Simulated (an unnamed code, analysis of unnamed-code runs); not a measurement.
**V_Na in Na2WO4 (Fd-3m), charge 0**

Aim: the structure, spin and electronic states of V_Na in Na2WO4 (Fd-3m) with charge 0. The model is a cell of 56 host atoms with 1 Na taken out.

Main program and level: unnamed code; plane-wave PAW DFT, PBEsol; relaxation and single points of a defect supercell.

**1. The structure**

The cell holds 55 atoms: 15 Na, 8 W and 32 O. Its edges and angles: a = 9.109 Å, b = 9.109 Å, c = 9.109 Å, α = 90.0°, β = 90.0°, γ = 90.0°. It derives from Na2WO4 (space group Fd-3m). Nearest the centre at fractional (0.875, 0.375, 0.625): O54 at 2.39 Å, O28 at 2.39 Å, O46 at 2.39 Å, O27 at 2.39 Å, O42 at 2.39 Å, O38 at 2.39 Å, Na3 at 3.22 Å, Na14 at 3.22 Å.

Screening for the image-charge correction: ε∞ = 2.86, ε0 = 6.10, from a response run on this crystal (DFPT, PBEsol) at that run's own cell.

The cell's shortest repeat is 9.1 Å.

The run is spin-polarised, with the moment locked to 1 μB.

**2. Relaxation, PBEsol**

Each atom starts 0.05 Å or so off its site in a random direction: a symmetric start keeps its symmetry, and would miss off-centre moves and Jahn–Teller distortions. Forces are taken at the zone centre alone. The electron count is odd, so at least one spin is unpaired; this run locks the moment at 1 μB.

q0_M1.relax_smeared/input.yaml

```yaml
crystal:
  lattice:
    - [9.10882359, 0.0, 0.0]
    - [0.0, 9.10882359, 0.0]
    - [0.0, 0.0, 9.10882359]
  atoms:
    - { symbol: Na, position: [0.125, 0.375, 0.375] }
    - { symbol: Na, position: [0.125, 0.875, 0.875] }
    - { symbol: Na, position: [0.625, 0.375, 0.875] }
    - { symbol: Na, position: [0.625, 0.875, 0.375] }
    - { symbol: Na, position: [0.375, 0.125, 0.375] }
    - { symbol: Na, position: [0.375, 0.625, 0.875] }
    - { symbol: Na, position: [0.875, 0.125, 0.875] }
    - { symbol: Na, position: [0.875, 0.625, 0.375] }
    - { symbol: Na, position: [0.375, 0.375, 0.125] }
    - { symbol: Na, position: [0.375, 0.875, 0.625] }
    - { symbol: Na, position: [0.875, 0.375, 0.625] }
    - { symbol: Na, position: [0.875, 0.875, 0.125] }
    - { symbol: Na, position: [0.125, 0.125, 0.125] }
    - { symbol: Na, position: [0.125, 0.625, 0.625] }
    - { symbol: Na, position: [0.625, 0.125, 0.625] }
    - { symbol: Na, position: [0.625, 0.625, 0.125] }
    - { symbol: W, position: [0.25, 0.25, 0.75] }
    - { symbol: W, position: [0.25, 0.75, 0.25] }
    - { symbol: W, position: [0.75, 0.25, 0.25] }
    - { symbol: W, position: [0.75, 0.75, 0.75] }
    - { symbol: W, position: [0.0, 0.0, 0.5] }
    - { symbol: W, position: [0.0, 0.5, 0.0] }
    - { symbol: W, position: [0.5, 0.0, 0.0] }
    - { symbol: W, position: [0.5, 0.5, 0.5] }
    - { symbol: O, position: [0.36327612, 0.13672388, 0.63672388] }
    - { symbol: O, position: [0.36327612, 0.63672388, 0.13672388] }
    - { symbol: O, position: [0.86327612, 0.13672388, 0.13672388] }
    - { symbol: O, position: [0.86327612, 0.63672388, 0.63672388] }
    - { symbol: O, position: [0.13672388, 0.36327612, 0.63672388] }
    - { symbol: O, position: [0.13672388, 0.86327612, 0.13672388] }
    - { symbol: O, position: [0.63672388, 0.36327612, 0.13672388] }
    - { symbol: O, position: [0.63672388, 0.86327612, 0.63672388] }
    - { symbol: O, position: [0.13672388, 0.13672388, 0.86327612] }
    - { symbol: O, position: [0.13672388, 0.63672388, 0.36327612] }
    - { symbol: O, position: [0.63672388, 0.13672388, 0.36327612] }
    - { symbol: O, position: [0.63672388, 0.63672388, 0.86327612] }
    - { symbol: O, position: [0.36327612, 0.36327612, 0.86327612] }
    - { symbol: O, position: [0.36327612, 0.86327612, 0.36327612] }
    - { symbol: O, position: [0.86327612, 0.36327612, 0.36327612] }
    - { symbol: O, position: [0.86327612, 0.86327612, 0.86327612] }
    - { symbol: O, position: [0.38672388, 0.11327612, 0.11327612] }
    - { symbol: O, position: [0.38672388, 0.61327612, 0.61327612] }
    - { symbol: O, position: [0.88672388, 0.11327612, 0.61327612] }
    - { symbol: O, position: [0.88672388, 0.61327612, 0.11327612] }
    - { symbol: O, position: [0.11327612, 0.38672388, 0.11327612] }
    - { symbol: O, position: [0.11327612, 0.88672388, 0.61327612] }
    - { symbol: O, position: [0.61327612, 0.38672388, 0.61327612] }
    - { symbol: O, position: [0.61327612, 0.88672388, 0.11327612] }
    - { symbol: O, position: [0.11327612, 0.11327612, 0.38672388] }
    - { symbol: O, position: [0.11327612, 0.61327612, 0.88672388] }
    - { symbol: O, position: [0.61327612, 0.11327612, 0.88672388] }
    - { symbol: O, position: [0.61327612, 0.61327612, 0.38672388] }
    - { symbol: O, position: [0.38672388, 0.38672388, 0.38672388] }
    - { symbol: O, position: [0.38672388, 0.88672388, 0.88672388] }
    - { symbol: O, position: [0.88672388, 0.38672388, 0.88672388] }
    - { symbol: O, position: [0.88672388, 0.88672388, 0.38672388] }
  supercell: [1, 1, 1]
  defects: [{ vacancy: 10 }]
basis:
  ecutwfc: 420
  xc_grid: 2
hamiltonian:
  xc: pbesol
  pseudopotentials: { kind: paw, paw: { folder: soft_1 }, xc_functional: pbe }
kpoints:
  mp_grid: { grid: [1, 1, 1] }
magnetization:
  spin_polarized: true
  initial_magnetization: 1
  spin_locking: { lock_magnetization: hard }
scf:
  occupations: { method: fermi_dirac, width: 0.01 }
  max_iter: 60
output:
  forces: true
  charged_corrections: { epsilon: 2.86, static_epsilon: 6.1 }
relax:
  f_tol: 0.01
  max_steps: 80
  random_displacement: { amplitude: 0.05, seed: 203 }
checkpoint:
  write: "../q0_M1.relax_smeared.run"
  compress: false
  write_wavefunctions: true
  write_every: 100000
```

On the command line:

```console
dft run input.yaml --threads 4 --pin off --max-ram 7536MiB --backend cpu --events-out ev --progress --plain --runs-dir out
```

Numbers of over 12 decimals in the logs are rounded to 6 here.

Log:

```text
[... repeated set-up lines and file paths are left out, and long positions are rounded to six places ...]
Engine: dft, aarch64-unknown-linux-gnu
Pseudopotentials: kind: paw
Pseudopotential: Na, paw, valence charge 9, recommended cutoff 420 eV (normal), soft_1/Na.paw
Pseudopotential: W, paw, valence charge 14, recommended cutoff 420 eV (normal), soft_1/W.paw
Pseudopotential: O, paw, valence charge 6, recommended cutoff 420 eV (normal), soft_1/O.paw
Functional definition: PBEsol
  exchange = pbesol_x
  correlation = pbesol_c
Crystal: 55 atoms, lattice volume = 755.765 Å³
Basis set: ecut = 420 eV, 14771 PW (Γ), exchange–correlation on 128×128×128 points (8 copies of the dense FFT grid, shifted against one another)
Bands: 275, of which v1, the nominal top of the filled ones, is band 220 counted from 1 (219 counted from 0)
Symmetry: 1 space group operations
k-points: 1
Non-local potential: Na, projectors of the file, l = 0: 3, l = 1: 2, l = 2: 1
Non-local potential: W, projectors of the file, l = 0: 3, l = 1: 2, l = 2: 2, l = 3: 1
Non-local potential: O, projectors of the file, l = 0: 2, l = 1: 2, l = 2: 1
PAW form: soft (Blöchl's): semilocal exchange-correlation on the pseudo side does not see the compensation charge
PAW frozen core: Na, regenerated for the run's functional, and the local potential with it (the file was generated under x = pbe(κ = 0.804, μ = 0.219515), c = pbe(β = 0.066725))
PAW frozen core: W, regenerated for the run's functional, and the local potential with it (the file was generated under x = pbe(κ = 0.804, μ = 0.219515), c = pbe(β = 0.066725))
PAW frozen core: O, regenerated for the run's functional, and the local potential with it (the file was generated under x = pbe(κ = 0.804, μ = 0.219515), c = pbe(β = 0.066725))
PAW one-centre angular grid: Na, 110 points (default); XC on 64 Gauss nodes
PAW one-centre angular grid: W, 590 points (default); XC on 64 Gauss nodes
PAW one-centre angular grid: O, 110 points (default); XC on 64 Gauss nodes
Initial density: superposition of atomic densities (chi_scale 0.1, normalization cell, long waves kept (reshape's long-wave potential 0.43 eV rms))
Starting moments: Σ|m| = 1 μB on 55 of 55 sites
Initial wavefunctions: pseudopotential atomic-orbital guess
Functional: x = pbesol(κ = 0.804, μ = 0.123457), c = pbesol(β = 0.046)
SCF iter   1: F=—  HF=-122142.789733 eV  |F-HF|=—  |Δ(HF+E_count)|=         —  Δρ=4.71e-2 (↑4.62e-2 ↓4.71e-2)  dr2=9.88e1  dr2_m=1.30e-1  M=1.000 μB ∫|m|=1.025 μB  β_m=0.30  ethr=3.10e-3  ⟨swp⟩=6.0  Hψ=1944  notcnv=0
preconditioner: auto → Resta (q_TF=auto, 2.492 Å⁻¹)  ε∞=4.3  [insulator: Δε(μ)=0.138 eV  Ē_g=11.883 eV  σ=0.010 eV  W_gap=1.00  n_scr=202 (ndim 8)  ℏωp=21.6 eV  f_vac=0.009  D(μ)=0.20/eV (n_scr^D=0)  ε∞_Penn≈4.3]
spin=Collinear: Resta preconditioning applied to the charge; magnetization (m = ρ↑ − ρ↓) channel mixes plain (no charge-response kernel on spin).
SCF iter   2: F=—  HF=-122156.109197 eV  |F-HF|=—  |Δ(HF+E_count)|=    1.33e1  Δρ=3.06e-2 (↑3.02e-2 ↓3.06e-2)  dr2=4.65e1  dr2_m=7.62e-2  M=1.000 μB ∫|m|=1.033 μB  β_m=0.59  ethr=3.10e-3  ⟨swp⟩=3.0  Hψ=1000  notcnv=0  defer=100
SCF iter   3: F=—  HF=-122179.611327 eV  |F-HF|=—  |Δ(HF+E_count)|=    2.35e1  Δρ=8.29e-3 (↑8.21e-3 ↓8.29e-3)  dr2=3.56e0  dr2_m=4.66e-3  M=1.000 μB ∫|m|=1.116 μB  β_m=0.73  ethr=3.10e-3  ⟨swp⟩=5.0  Hψ=1004  notcnv=0  defer=100
SCF iter   4: F=—  HF=-122178.567349 eV  |F-HF|=—  |Δ(HF+E_count)|=    1.04e0  Δρ=3.17e-3 (↑2.66e-3 ↓3.17e-3)  dr2=3.25e-1  dr2_m=7.39e-3  M=1.000 μB ∫|m|=1.168 μB  β_m=0.78  ethr=8.11e-4  ⟨swp⟩=5.5  Hψ=799  notcnv=0  defer=92
SCF iter   5: F=—  HF=-122178.785275 eV  |F-HF|=—  |Δ(HF+E_count)|=   2.18e-1  Δρ=1.41e-3 (↑1.40e-3 ↓1.41e-3)  dr2=6.10e-2  dr2_m=1.25e-3  M=1.000 μB ∫|m|=1.176 μB  β_m=0.89  ethr=7.41e-5  ⟨swp⟩=5.0  Hψ=1020  notcnv=0  defer=92
SCF iter   6: F=—  HF=-122178.787007 eV  |F-HF|=—  |Δ(HF+E_count)|=         —  Δρ=6.06e-4 (↑5.94e-4 ↓6.06e-4)  dr2=7.69e-3  dr2_m=3.15e-4  M=1.000 μB ∫|m|=1.187 μB  β_m=0.89  ethr=1.39e-5  ⟨swp⟩=4.5  Hψ=849  notcnv=0  defer=92
SCF iter   7: F=—  HF=-122178.791922 eV  |F-HF|=—  |Δ(HF+E_count)|=   4.91e-3  Δρ=2.24e-4 (↑1.94e-4 ↓2.24e-4)  dr2=9.41e-4  dr2_m=1.98e-5  M=1.000 μB ∫|m|=1.188 μB  β_m=0.83  ethr=1.75e-6  ⟨swp⟩=5.0  Hψ=840  notcnv=0  defer=92
SCF iter   8: F=—  HF=-122178.792155 eV  |F-HF|=—  |Δ(HF+E_count)|=   2.33e-4  Δρ=7.43e-5 (↑6.36e-5 ↓7.43e-5)  dr2=1.11e-4  dr2_m=5.22e-6  M=1.000 μB ∫|m|=1.188 μB  β_m=0.90  ethr=2.14e-7  ⟨swp⟩=2.0  Hψ=866  notcnv=0  defer=92
SCF iter   9: F=—  HF=-122178.792263 eV  |F-HF|=—  |Δ(HF+E_count)|=   1.08e-4  Δρ=2.31e-5 (↑2.05e-5 ↓2.31e-5)  dr2=1.76e-5  dr2_m=3.33e-7  M=1.000 μB ∫|m|=1.188 μB  β_m=0.95  ethr=2.54e-8  ⟨swp⟩=2.0  Hψ=772  notcnv=0  defer=92
SCF iter  10: F=—  HF=-122178.792281 eV  |F-HF|=—  |Δ(HF+E_count)|=   1.75e-5  Δρ=1.52e-5 (↑1.16e-5 ↓1.52e-5)  dr2=4.85e-6  dr2_m=2.69e-7  M=1.000 μB ∫|m|=1.188 μB  β_m=0.96  ethr=4.01e-9  ⟨swp⟩=2.0  Hψ=806  notcnv=0  defer=92
SCF iter  11: F=—  HF=-122178.792284 eV  |F-HF|=—  |Δ(HF+E_count)|=   3.07e-6  Δρ=6.26e-6 (↑6.08e-6 ↓6.26e-6)  dr2=1.05e-6  dr2_m=2.93e-8  M=1.000 μB ∫|m|=1.188 μB  β_m=0.95  ethr=1.10e-9  ⟨swp⟩=2.0  Hψ=806  notcnv=0  defer=92
SCF iter  12: F=—  HF=-122178.792285 eV  |F-HF|=—  |Δ(HF+E_count)|=   8.54e-7  Δρ=2.57e-6 (↑2.07e-6 ↓2.57e-6)  dr2=1.68e-7  dr2_m=5.06e-9  M=1.000 μB ∫|m|=1.188 μB  β_m=0.94  ethr=2.39e-10  ⟨swp⟩=2.0  Hψ=806  notcnv=0  defer=92
SCF iter  13: F=—  HF=-122178.792285 eV  |F-HF|=—  |Δ(HF+E_count)|=   2.03e-7  Δρ=1.11e-5 (↑1.24e-6 ↓1.11e-5)  dr2=1.53e-6  dr2_m=1.89e-7  M=1.000 μB ∫|m|=1.188 μB  β_m=0.88  ethr=3.83e-11  ⟨swp⟩=1.0  Hψ=1532  notcnv=0
SCF iter  14: F=-122178.792285 eV  HF=-122178.792285 eV  |F-HF|=3.71e-8  |Δ(HF+E_count)|=   4.86e-9  Δρ=1.81e-6 (↑5.54e-7 ↓1.81e-6)  dr2=4.77e-8  dr2_m=4.46e-9  M=1.000 μB ∫|m|=1.188 μB  ethr=3.83e-11  ⟨swp⟩=2.0  Hψ=975  notcnv=0
SCF 1 converged in 14 iterations: F = -122178.792285 eV  dr2 = 4.77e-8
  greatest PAW one-centre occupation: 1.000 electrons in one spin orbital (limit 2), on the W atom at site 21 (counted from 0), in its partial waves of l = 0
relax step   1: F+E_penalty+E_count = -122178.79228503 eV  Δ(F+E_penalty+E_count) = +0.000e0 eV  max|allowed force component| = 5.066e0 eV/Å  Δτ_max = 0.0000 Å  (14 SCF iters, dr2 threshold 2.50e-6 eV, accepted)
[... the SCF cycles and remarks between the steps are left out from here to the last step ...]
relax step   2: F+E_penalty+E_count = -122180.34012839 eV  Δ(F+E_penalty+E_count) = -1.548e0 eV  max|allowed force component| = 1.041e0 eV/Å  Δτ_max = 0.1475 Å  (16 SCF iters, dr2 threshold 1.00e-4 eV, accepted)
relax step   3: F+E_penalty+E_count = -122180.51576609 eV  Δ(F+E_penalty+E_count) = -1.756e-1 eV  max|allowed force component| = 7.107e-2 eV/Å  Δτ_max = 0.0825 Å  (7 SCF iters, dr2 threshold 6.78e-5 eV, accepted)
relax step   4: F+E_penalty+E_count = -122180.51891586 eV  Δ(F+E_penalty+E_count) = -3.150e-3 eV  max|allowed force component| = 1.393e-2 eV/Å  Δτ_max = 0.0206 Å  (8 SCF iters, dr2 threshold 3.16e-7 eV, accepted)
SCF iter   1: F=—  HF=-122180.517409 eV  |F-HF|=—  |Δ(HF+E_count)|=         —  Δρ=1.43e-4 (↑1.27e-4 ↓1.43e-4)  dr2=3.28e-4  dr2_m=6.01e-6  M=1.000 μB ∫|m|=1.225 μB  β_m=0.65  ethr=5.54e-7  ⟨swp⟩=4.0  Hψ=1122  notcnv=0  defer=88
SCF iter   2: F=—  HF=-122180.519023 eV  |F-HF|=—  |Δ(HF+E_count)|=   1.61e-3  Δρ=6.21e-5 (↑5.64e-5 ↓6.21e-5)  dr2=5.90e-5  dr2_m=1.20e-6  M=1.000 μB ∫|m|=1.225 μB  β_m=0.65  ethr=7.47e-8  ⟨swp⟩=1.5  Hψ=806  notcnv=0  defer=88
SCF iter   3: F=—  HF=-122180.519011 eV  |F-HF|=—  |Δ(HF+E_count)|=   1.20e-5  Δρ=1.58e-5 (↑1.58e-5 ↓1.55e-5)  dr2=4.32e-6  dr2_m=2.77e-7  M=1.000 μB ∫|m|=1.225 μB  β_m=0.67  ethr=1.34e-8  ⟨swp⟩=2.0  Hψ=871  notcnv=0  defer=88
SCF iter   4: F=—  HF=-122180.519011 eV  |F-HF|=—  |Δ(HF+E_count)|=   3.01e-8  Δρ=6.90e-6 (↑4.60e-6 ↓6.90e-6)  dr2=6.42e-7  dr2_m=1.03e-7  M=1.000 μB ∫|m|=1.225 μB  β_m=0.80  ethr=9.85e-10  ⟨swp⟩=2.0  Hψ=896  notcnv=0  defer=88
SCF iter   5: F=—  HF=-122180.519012 eV  |F-HF|=—  |Δ(HF+E_count)|=   2.23e-7  Δρ=2.73e-6 (↑1.58e-6 ↓2.73e-6)  dr2=9.90e-8  dr2_m=1.06e-8  M=1.000 μB ∫|m|=1.225 μB  β_m=0.86  ethr=1.46e-10  ⟨swp⟩=2.0  Hψ=792  notcnv=0  defer=88
SCF iter   6: F=—  HF=-122180.519012 eV  |F-HF|=—  |Δ(HF+E_count)|=   4.85e-8  Δρ=4.23e-6 (↑1.54e-6 ↓4.23e-6)  dr2=2.64e-7  dr2_m=1.78e-8  M=1.000 μB ∫|m|=1.225 μB  β_m=0.78  ethr=2.26e-11  ⟨swp⟩=2.0  Hψ=806  notcnv=0  defer=88
SCF iter   7: F=-122180.519012 eV  HF=-122180.519012 eV  |F-HF|=5.50e-9  |Δ(HF+E_count)|=   2.01e-8  Δρ=7.93e-7 (↑2.86e-7 ↓7.93e-7)  dr2=8.13e-9  dr2_m=7.35e-10  M=1.000 μB ∫|m|=1.225 μB  ethr=2.26e-11  ⟨swp⟩=1.5  Hψ=1291  notcnv=0
the starting moments were not kept: 6 of 55 ended reversed and 0 kept their direction, counting a site from 0.1 of the cell's largest site moment. [...]
SCF 5 converged in 7 iterations: F = -122180.519012 eV  dr2 = 8.13e-9
relax step   5: F+E_penalty+E_count = -122180.51901164 eV  Δ(F+E_penalty+E_count) = -9.578e-5 eV  max|allowed force component| = 4.447e-3 eV/Å  Δτ_max = 0.0025 Å  (7 SCF iters, accepted)
NSCF: frozen V_eff on 1 k-points
the band table was solved once a step of the walk had ended and its energy, with any forces and stress, was formed, with the checks that follow a solve (2038 applications of the Hamiltonian). They found nothing against the state; [...]
SCF converged after 7 iterations
Stability checked in part: among states of this total moment the steps that led to this state did not find it unstable. No probe was made; neither looks for a lower state of another moment (fixed_total_moment; see scf.lower_state_search)
Magnetization: 1.0000 μB (220.0000 up, 219.0000 down)
Absolute magnetization: 1.2253 μB (∫|ρ↑−ρ↓|, with the PAW one-centre terms)
Spin contamination: 0.0009 ħ² per cell (⟨S²⟩ above its minimum at these occupations)
Per-site moments (μB) at R_I (Å): [(-3.1850093467161984e-5, 0.961554), (-2.9911271182271424e-5, 0.983087), (-3.226807464769303e-5, 0.961603), [... 52 left out ...]
Free energy (F): -122180.519012 eV
Harris-Foulkes:  -122180.519012 eV  (|F-HF|=5.50e-9)
Internal energy: -122180.503081 eV  (E = F + TS)
E sigma→0 (E₀):  -122180.511046 eV
Entropy (-TS):   -0.015931 eV (-0.290 meV/atom)
Fermi energy:    4.061704 (↑ 6.526607, ↓ 4.061704) eV
--- Per-component energies (eV) ---
  E_band       = -5773.995584
  E_kinetic    = 10407.143688
  E_local      = -41931.365479  (includes V_loc(G=0)·N_el)
  E_nonlocal   = 5695.024289
  E_hartree    = 14818.629261
  E_xc         = -4914.817796
  E_vxc        = -5427.290903  (∫ρ·V_xc dr)
  E_paw        = -76877.536407  (= ΣΔE_a)
  E_vpaw       = -4154.792875  (= ΣTr[D̂ρ^β])
  E_aug_tail   = 0.026986  (compensation charges beyond the density's cutoff)
  E_ewald      = -29381.332106
  E_core_change = 3.724483  (= ΣΔE_core)
  E_smearing   = -0.015931  (= −TS)
  E_closure    = 0.000000  (closes the sum)
  Σ components = -122180.519012   (vs F -122180.519012, Δ=0.00e0)
--- Forces (eV/Å), atoms counted from 1 ---
  atom   1  Na    -0.00051127    -0.00007475    -0.00030296
  atom   2  Na    -0.00043711    -0.00005085     0.00039560
  atom   3  Na    -0.00010244     0.00118492     0.00068816
  [... 3 atoms left out ...]
  atom   7  Na     0.00117744    -0.00078435     0.00065133
  [... 5 atoms left out ...]
  atom  13  Na    -0.00030688    -0.00006799    -0.00033346
  atom  14  Na    -0.00007113    -0.00042956    -0.00129837
  [... 12 atoms left out ...]
  atom  27  O     -0.00087616    -0.00013373    -0.00008010
  atom  28  O      0.00210513    -0.00196451     0.00229651
  [... 9 atoms left out ...]
  atom  38  O     -0.00080053    -0.00046030    -0.00120283
  [... 3 atoms left out ...]
  atom  42  O     -0.00034711     0.00042217     0.00093790
  [... 3 atoms left out ...]
  atom  46  O      0.00097264    -0.00100993     0.00112287
  [... 7 atoms left out ...]
  atom  54  O     -0.00131596    -0.00090911    -0.00156305
  [... 1 atom left out ...]
  max |Σ_I F_I| component: 5.42e-5 eV/Å
--- Band table (eV) ---
  k-point 0 ↑: bands = ["-68.8646", "-68.8638", "-68.8058", "-68.8056", [... 267 left out ...] "14.1324", "14.1416", "14.1786", "14.1786"]
  k-point 0 ↓: bands = ["-68.8680", "-68.8673", "-68.8115", "-68.8113", [... 267 left out ...] "14.1462", "14.1468", "14.1866", "14.1867"]
--- Relaxed structure (5 steps of the walk, 5 accepted, 0 SCFs on fresh bases) ---
  F+E_penalty+E_count = -122180.51901164 eV   max|allowed force component| = 4.447e-3 eV/Å
  atoms:
    - { symbol: Na, position: [0.115176, 0.370396, 0.384862] }
    - { symbol: Na, position: [0.124205, 0.875206, 0.873584] }
    - { symbol: Na, position: [0.635468, 0.379981, 0.864541] }
    [... 3 atoms left out ...]
    - { symbol: Na, position: [0.880072, 0.135384, 0.864536] }
    [... 5 atoms left out ...]
    - { symbol: Na, position: [0.115181, 0.615051, 0.629524] }
    - { symbol: Na, position: [0.635459, 0.135383, 0.619952] }
    [... 12 atoms left out ...]
    - { symbol: O, position: [0.861946, 0.650945, 0.638149] }
    - { symbol: O, position: [0.150970, 0.361793, 0.638111] }
    [... 9 atoms left out ...]
    - { symbol: O, position: [0.861888, 0.361764, 0.349059] }
    [... 3 atoms left out ...]
    - { symbol: O, position: [0.888729, 0.099484, 0.611263] }
    [... 3 atoms left out ...]
    - { symbol: O, position: [0.599613, 0.388647, 0.611290] }
    [... 7 atoms left out ...]
    - { symbol: O, position: [0.888734, 0.388614, 0.900435] }
    [... 1 atom left out ...]
```

Run time: 75 s. Hardware: 4 threads of Arm Neoverse V1, shared host; peak memory 1.5 GiB; 4.8 min of CPU time.

Step by step:

| step | energy less that of the first step (eV) | largest force component (eV/Å) |
| --- | --- | --- |
| 1 | 0.0000 | 5.0656 |
| 2 | -1.5478 | 1.0413 |
| 3 | -1.7235 | 0.0711 |
| 4 | -1.7266 | 0.0139 |
| 5 | -1.7267 | 0.0044 |

The atoms that moved most (Å, from the sites as typed, ahead of the random displacement, the mean shift of all atoms taken out):

| atom | dx | dy | dz | length |
| --- | --- | --- | --- | --- |
| Na8 | -0.044 | -0.093 | 0.093 | 0.138 |
| Na7 | 0.043 | 0.093 | -0.093 | 0.138 |
| Na3 | 0.093 | 0.044 | -0.093 | 0.138 |
| Na14 | 0.092 | 0.093 | -0.043 | 0.138 |
| Na1 | -0.092 | -0.044 | 0.092 | 0.138 |
| Na13 | -0.092 | -0.092 | 0.044 | 0.138 |
| O27 | -0.015 | 0.128 | 0.016 | 0.129 |
| O42 | 0.015 | -0.127 | -0.016 | 0.129 |

The largest force component ends at 0.0044 eV/Å, within the tolerance of 0.01 eV/Å. The energy fell by 1.73 eV, counted from the randomly displaced start.

The atoms nearest to the centre after the run:

| atom | distance (Å) |
| --- | --- |
| O46 | 2.515 |
| O54 | 2.515 |
| O42 | 2.516 |
| O27 | 2.519 |
| O38 | 2.519 |
| O28 | 2.519 |
| Na3 | 3.086 |
| Na7 | 3.087 |
| Na14 | 3.087 |
| Na8 | 3.093 |
| Na13 | 3.093 |
| Na1 | 3.094 |

(Continued in part 2 of 2.)

[Logs are printed without paths, hosts, clocks, repeated set-up lines and the standing remarks that a program may print on its own settings, such as how far it seeks lower states.]

[Hosts, paths, dates, database ids (printed as entryN), source tags and the programs' standing remarks are cut or masked in the printed files.]

[A defect's name tells the site on which it was built; relaxed atoms can leave that site.]

[For some hosts the program warned that the k-mesh of the response run may be too coarse for force constants and the static dielectric constant; such warnings are not shown here.]
